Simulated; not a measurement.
# Charge state −1 of V_B in BP (F-43m), part 2 of 2

Wanted: the geometry of V_B at charge −1 in BP (F-43m), and the states that it brings. We take a cell of 36 host atoms with 1 B taken out.

Plane-wave PAW DFT, r2SCAN; relaxation and single points of a defect supercell at fixed charge in a uniform background.

So far: The structure; Relaxation, r2SCAN.

## 3. Single point on the relaxed structure

Level of this step: plane-wave PAW DFT, r2SCAN; single point of a charged defect supercell on the structure relaxed with r2SCAN; PAW set soft_1.

Defect states can disperse in a cell of this size, so the energy is taken again at a 2×2×2 shifted mesh, on the relaxed structure. This run also reports how far each state near the gap is spread.

The sampling is now a 2×2×2 shifted mesh.

qm1.point/input.yaml reads:

```yaml
crystal:
  checkpoint: "../qm1.relax.run"
  host: checkpoint
total_charge: -1
basis:
  ecutwfc: 500
  xc_grid: 2
hamiltonian:
  xc: r2scan
  pseudopotentials: { kind: paw, paw: { folder: soft_1 } }
kpoints:
  mp_grid: { grid: [2, 2, 2], shift: [0.5, 0.5, 0.5] }
scf:
  occupations: { method: fermi_dirac, width: 0.01 }
  max_iter: 60
output:
  forces: true
  eigenvalues: true
  charged_corrections:
    epsilon: 9.31
    static_epsilon: 9.42
    defect_position: [0.5, 0.333333, 0.666667]
  eigenstates: { localisation: true }
  populations: true
  band_densities: [{ bands: [v1, v1] }, { bands: [c1, c1] }]
  write_density: true
  write_potential: true
  volumetric_format: npy
checkpoint:
  read: "../qm1.relax.run"
  write: "../qm1.point.run"
  compress: false
  write_wavefunctions: false
  write_every: 100000
```

The run is started by

```
$ dft run input.yaml --threads 8 --pin off --max-ram 15073MiB --backend cpu --events-out ev --progress --plain --runs-dir out
```

Numbers of over 12 decimals in the logs are rounded to 6 here.

Output:

```text
[...]
crystal.checkpoint: the structure is that of <dir>, a `relax` run, at its step 8: its result, under r2scan at a charge of -1 e; 35 atoms read, 0 with a starting moment; crystal.structure_sha256 for this input is
[...]
Crystal: 35 atoms, lattice volume = 420.086 Å³
Basis set: ecut = 500 eV, 10687 PW (Γ), exchange–correlation on 96×144×144 points (8 copies of the dense FFT grid, shifted against one another)
Bands: 106, of which v1, the nominal top of the filled ones, is band 71 counted from 1 (70 counted from 0)
Symmetry: 1 space group operations
[...]
k-points: 4 of 8 (time reversal used)
[...]
SCF iter   9: F=-16330.473171 eV  HF=-16330.473171 eV  |F-HF|=4.50e-9  |Δ(HF+E_count)|=   1.31e-7  Δρ=2.71e-6  dr2=4.14e-8  dr2_τ=6.41e-10  ethr=7.04e-11  ⟨swp⟩=19.8  Hψ=3768  notcnv=0
SCF 1 converged in 9 iterations: F = -16330.473171 eV  dr2 = 4.14e-8
[...]
SCF converged after 9 iterations
Free energy (F): -16330.473171 eV
[...]
Internal energy: -16330.472763 eV  (E = F + TS)
E sigma→0 (E₀):  -16330.472967 eV
Entropy (-TS):   -0.000409 eV (-0.012 meV/atom)
Fermi energy:    9.394712 eV
[...]
--- Forces (eV/Å), atoms counted from 1 ---
  atom   1  B     -0.37255540    -0.01746506     0.03566999
  atom   2  P      0.01535247     0.04242690    -0.01158538
  [... 1 atom left out ...]
  atom   4  P     -0.18626337    -0.56255118    -0.29155107
  [... 1 atom left out ...]
  atom   6  P     -0.20810262     0.02568457    -0.14591176
  atom   7  B     -0.10212935    -0.01526511    -0.10180752
  [... 1 atom left out ...]
  atom   9  B      0.02893306     0.11416715    -0.04965525
  atom  10  P     -0.38838150     0.03543624     0.08782051
  [... 8 atoms left out ...]
  atom  19  B      0.25750024     0.22315411    -0.13357276
  [... 2 atoms left out ...]
  atom  22  P     -0.42613206     0.32117487     0.34518847
  atom  23  B     -0.10903795     0.05083730     0.08039310
  [... 8 atoms left out ...]
  atom  32  B      0.28785121    -0.14511887     0.09809741
  [... 1 atom left out ...]
  atom  34  B     -0.23432943    -0.03136320    -0.03196840
  [... 1 atom left out ...]
  max |Σ_I F_I| component: 1.05e-3 eV/Å
--- Charged-cell corrections in eV (Makov–Payne, q = -1.000 e, ε = 9.310 of the electrons, 9.420 with the ions) ---
[...]
E_corr1          = +0.289570  (monopole, q²α_M/2εL)
  F Makov-Payne    = n/a  (the rows are of the electrons' constant alone; dft place-levels tells what screens the charge)
[...]
--- Band table (eV) ---
[...]
[... further k-points left out ...]
--- Löwdin populations: 35 sites ---
  site symbol       q [e]
     0      B      3.6464
     1      P      4.3035
  [... 1 atom left out ...]
     3      P      4.6257
  [... 1 atom left out ...]
     5      P      4.5618
     6      B      3.6366
  [... 1 atom left out ...]
     8      B      3.6269
     9      P      4.6148
  [... 8 atoms left out ...]
    18      B      3.6248
  [... 2 atoms left out ...]
    21      P      4.6410
    22      B      3.6463
  [... 8 atoms left out ...]
    31      B      3.6199
  [... 1 atom left out ...]
    33      B      3.6535
  [... 1 atom left out ...]
  spilling = 0.008672 (of n_electrons = 142.000000)
--- Band densities, each state counted as filled ---
  window                                       electrons  max residual (eV)  cut levels
  bands: [v1, v1]                               2.000000             2.4e-9           0
  bands: [c1, c1]                               2.000000             2.1e-4           0
```

Run time: 5.4 s. Hardware: 8 threads of Intel Xeon 6975P-C (Granite Rapids), shared host; peak memory 1.5 GiB; 35 s of CPU time.

The column dr2 measures how far the density is from self-consistency, as an energy; F and HF (Harris–Foulkes) agree once it is small.

Under r2SCAN at a 2×2×2 shifted mesh the largest force component on this structure is 0.56 eV/Å, so it isn't at rest in these settings.

From eigenstates.tsv, first k-point; energies on the run's zero. The participation number counts the atoms that a state is spread over, of 35; bands count from 0.

```tsv
spin	band	energy (eV)	occupation	participation	largest share on	share
both	65	7.408	2.00	29.3	P29	0.05
both	66	7.506	2.00	29.9	B3	0.05
both	67	7.833	2.00	28.2	P29	0.05
both	68	8.184	2.00	27.8	B15	0.06
both	69	9.070	2.00	7.1	P4	0.33
both	70	9.258	2.00	9.0	P22	0.28
both	71	10.020	0.00	9.5	P6	0.21
both	72	11.188	0.00	32.1	P29	0.04
both	73	11.421	0.00	31.7	P31	0.05
both	74	11.700	0.00	29.4	P35	0.05
both	75	11.761	0.00	28.6	P31	0.06
```

Under r2SCAN at the first k-point of a 2×2×2 shifted mesh, the highest filled state is spread over 9 of 35 atoms, and the lowest empty one, 0.76 eV above it, is spread over 10 of 35 atoms.

Löwdin populations of the atoms near the centre, and their excess over far atoms of the same element, which can also hold differences between inequivalent host sites (the log counts sites from 0):

```tsv
atom	distance from the centre (Å)	electrons	excess
P22	1.88	4.641	0.325
P4	1.89	4.626	0.310
P6	1.93	4.562	0.246
P10	1.96	4.615	0.299
B19	3.15	3.625	-0.023
B32	3.16	3.620	-0.028
B7	3.16	3.637	-0.011
B9	3.17	3.627	-0.021
```

Smooth density of the highest filled band in the bc plane at fractional x = 0.500, through the centre, with atoms of B within 0.45 Å of it.

Ten steps, logarithmic in the rise over the least value, from '_' (0.000 Å⁻³) to '@' (0.087 Å⁻³), each cell a mean:
```
==**++++======++++++--::............::--::::......::::
--++++++==------======--::::::........::::::....::::::
..::--==++******++--::::....::::..____..........::::..
____..::++##%%%%%%**--..____::::::..__________..::::..
..__....--**##%%%%##++--..__..::::....________..::--::
--::..::--==++**##**++==--....----::::::::......::----
====----==++========++++++--..--==========------======
++**++++**####**==::==**##**==--++++++****++====++****
++********%%@@%%##====**%%%%##====**++**####**++++****
++++******%%@@@@%%##++**%%@@%%++--++++++**####********
==--==++****%%@@@@%%****##%%%%**::==++====++****++++++
--::--==++++++##%%##**++**####++--====--::::==++==----
..__..::==++++==++++++======++========--::__..::::::..
________::==++++==--::::::..::--==++==--..______......
________..::==++**++::..____..::++++==::..________....
........::::--======--::......::====--------::..____..
....::::--====++++++--::::::--------==++++++==--::....
....::--====++++++++==::::--------::--++++****++--::::
..__..::==++****++++--::::::----::::..--==++++++==--::
::____..--++****++==--::....::::....__..::--==++++==--
--..____..--++****==--..____......________..::--==++==
--::......::==++++++--..______......________..::==++++
==------------==++++--..________..::....______..--++++
============++++====--..________..::::::....__..::--==
```
Columns run along b (9.6 Å), rows up along c (9.6 Å). Atoms in or near the plane, at fractional coordinates: B at (0.00, 0.99), B at (0.00, 0.33), B at (0.00, 0.66), B at (0.33, 0.00), B at (0.33, 0.33), B at (0.67, 0.00), B at (0.66, 0.34), B at (0.66, 0.67).

Smooth density of the lowest empty band in the bc plane at fractional x = 0.500, through the centre, with atoms of B within 0.45 Å of it.

Ten steps, logarithmic in the rise over the least value, from '0' (0.01 × 1e-2 Å⁻³) to '9' (9.26 × 1e-2 Å⁻³), each cell a mean:
```
577655445543321011222111122
466543344433332011122222233
333357776411221111001112333
211368999741001121000001333
101357999852000221000011233
211356788753211231111122333
321456665434432243233333444
453467764246775355455555555
566468986457897445455666665
466547998657999635534566655
345545899755798624542455554
323454578754567534542234443
211234556542234345543112332
100013455432101356542100222
100012356531001466532100122
111123455542101345444332111
122224566543211122566654211
012223556543321111466665311
100134555433221111245555432
200025665421100111012345554
310014676531000121000134665
422211467642000122100024676
434443346642100133200002567
456555444432100122111000256
```
Columns run along b (9.6 Å), rows up along c (9.6 Å). Atoms in or near the plane, at fractional coordinates: B at (0.00, 0.99), B at (0.00, 0.33), B at (0.00, 0.66), B at (0.33, 0.00), B at (0.33, 0.33), B at (0.67, 0.00), B at (0.66, 0.34), B at (0.66, 0.67).

Valence density in the bc plane at fractional x = 0.500, through the centre, with atoms of B within 0.45 Å of it. It is the smooth field of the valence electrons, not physical close to the nuclei.

Values in e/Å³, 13 rows by 16 columns, each cell a mean:
```
0.60 0.69 0.62 0.58 0.75 0.67 0.67 0.66 0.57 0.65 0.68 0.64 0.67 0.58 0.60 0.73
0.36 0.31 0.48 0.61 0.64 0.47 0.29 0.39 0.56 0.61 0.48 0.29 0.33 0.53 0.59 0.59
0.28 0.10 0.12 0.30 0.44 0.32 0.13 0.10 0.30 0.64 0.51 0.18 0.09 0.20 0.53 0.64
0.52 0.24 0.13 0.12 0.14 0.14 0.11 0.12 0.21 0.53 0.65 0.42 0.18 0.16 0.37 0.68
0.58 0.67 0.53 0.44 0.26 0.11 0.13 0.29 0.43 0.60 0.62 0.67 0.61 0.48 0.54 0.69
0.45 0.46 0.59 0.62 0.58 0.27 0.13 0.29 0.54 0.58 0.50 0.41 0.49 0.62 0.60 0.61
0.24 0.12 0.21 0.49 0.68 0.40 0.12 0.13 0.37 0.58 0.40 0.16 0.13 0.30 0.61 0.58
0.43 0.15 0.11 0.30 0.68 0.57 0.22 0.10 0.21 0.54 0.62 0.29 0.11 0.14 0.43 0.72
0.57 0.53 0.34 0.40 0.65 0.56 0.58 0.37 0.35 0.58 0.57 0.59 0.42 0.32 0.47 0.65
0.55 0.59 0.64 0.59 0.68 0.59 0.57 0.63 0.60 0.65 0.62 0.52 0.57 0.61 0.62 0.68
0.26 0.18 0.32 0.54 0.60 0.35 0.18 0.26 0.49 0.61 0.44 0.20 0.19 0.40 0.60 0.54
0.32 0.11 0.11 0.34 0.66 0.47 0.15 0.09 0.23 0.59 0.59 0.23 0.08 0.14 0.43 0.63
0.55 0.37 0.23 0.33 0.63 0.57 0.48 0.26 0.26 0.51 0.61 0.52 0.30 0.21 0.38 0.63
```
Columns run along b (9.6 Å), rows up along c (9.6 Å). Atoms in or near the plane, at fractional coordinates: B at (0.00, 0.99), B at (0.00, 0.33), B at (0.00, 0.66), B at (0.33, 0.00), B at (0.33, 0.33), B at (0.67, 0.00), B at (0.66, 0.34), B at (0.66, 0.67).

From the caveats of place-levels on the r2SCAN run of this state at a 2×2×2 shifted mesh, each cut to its opening words:

- charge −1: it parts from the run at its places by a charge that spreads by about 1.6 Å along one vector (1.4 Å or more is wide), by its potential at epsilon 9.31, taken [...]
- charge −1: the host's ions (past the first shell or, of a walk that freed a part, those that it held) aren't shown at rest: they stand up to 0.064 Å off their sites, 7.12 [...]
- charge −1: its sublattices stand up to 0.0065 Å off the host's, which by the two runs' forces adds about -0.05 eV to its energy against the host's, and moves the band [...]

## 4. Results

* charge: −1
* total moment: none, the run has no spin polarisation
* energy over the lowest state of this charge, uncorrected: 0.17 eV
* energy gained in the first finished relaxation of this state as set up: 0.94 eV, from the randomly displaced start
* largest displacement from the ideal sites: 0.11 Å
* atoms nearest to the centre: P 1.88, P 1.89, P 1.93, P 1.96, B 3.15, B 3.16, B 3.16, B 3.17, B 3.18, B 3.18, B 3.19 Å
* correction by place-levels, image charge and alignment (r2SCAN): 0.57 eV
* highest filled state at the first k-point: spread over 9 of 35 atoms
* lowest empty state at the first k-point: 0.76 eV above it, spread over 10 of 35 atoms

At charge −1 the cell relaxes by 0.94 eV from its start (a figure that depends in part on that start) in its first finished relaxation; after the last one (r2SCAN) atoms stand up to 0.11 Å from the ideal sites; at the first k-point the highest filled state is spread over 9 of 35 atoms and the lowest empty one lies 0.76 eV above it. place-levels (r2SCAN) holds charge −1 at 2 μB (lowest) and 0 μB (0.16 eV over the lowest), and puts (0/−1) at 0.52 eV and (−1/−2) at 1.33 eV (no change of the lowest state) above the valence top, with a gap of 1.24 eV. Another run of this charge, with another spin or start, lies 0.17 eV lower under r2SCAN at a 2×2×2 shifted mesh, a margin that sampling or further relaxation can turn. The energy fell by 0.941 eV from the randomly displaced start; against the sites as typed, P22 ends farthest off, by 0.11 Å, once the mean shift is taken out. Limits: the images are only 6.4 Å apart; r2SCAN makes the gap too small and tends to spread out bound carriers; force components of up to 0.56 eV/Å remain in a run at the final settings.

[Logs are printed without paths, hosts, clocks, repeated set-up lines and the standing remarks that a program may print on its own settings, such as how far it seeks lower states.]

[Hosts, paths, dates, database ids (printed as entryN), source tags and the programs' standing remarks are cut or masked in the printed files.]

[A defect's name tells the site on which it was built; relaxed atoms can leave that site.]

[For some hosts the program warned that the k-mesh of the response run may be too coarse for force constants and the static dielectric constant; such warnings are not shown here.]
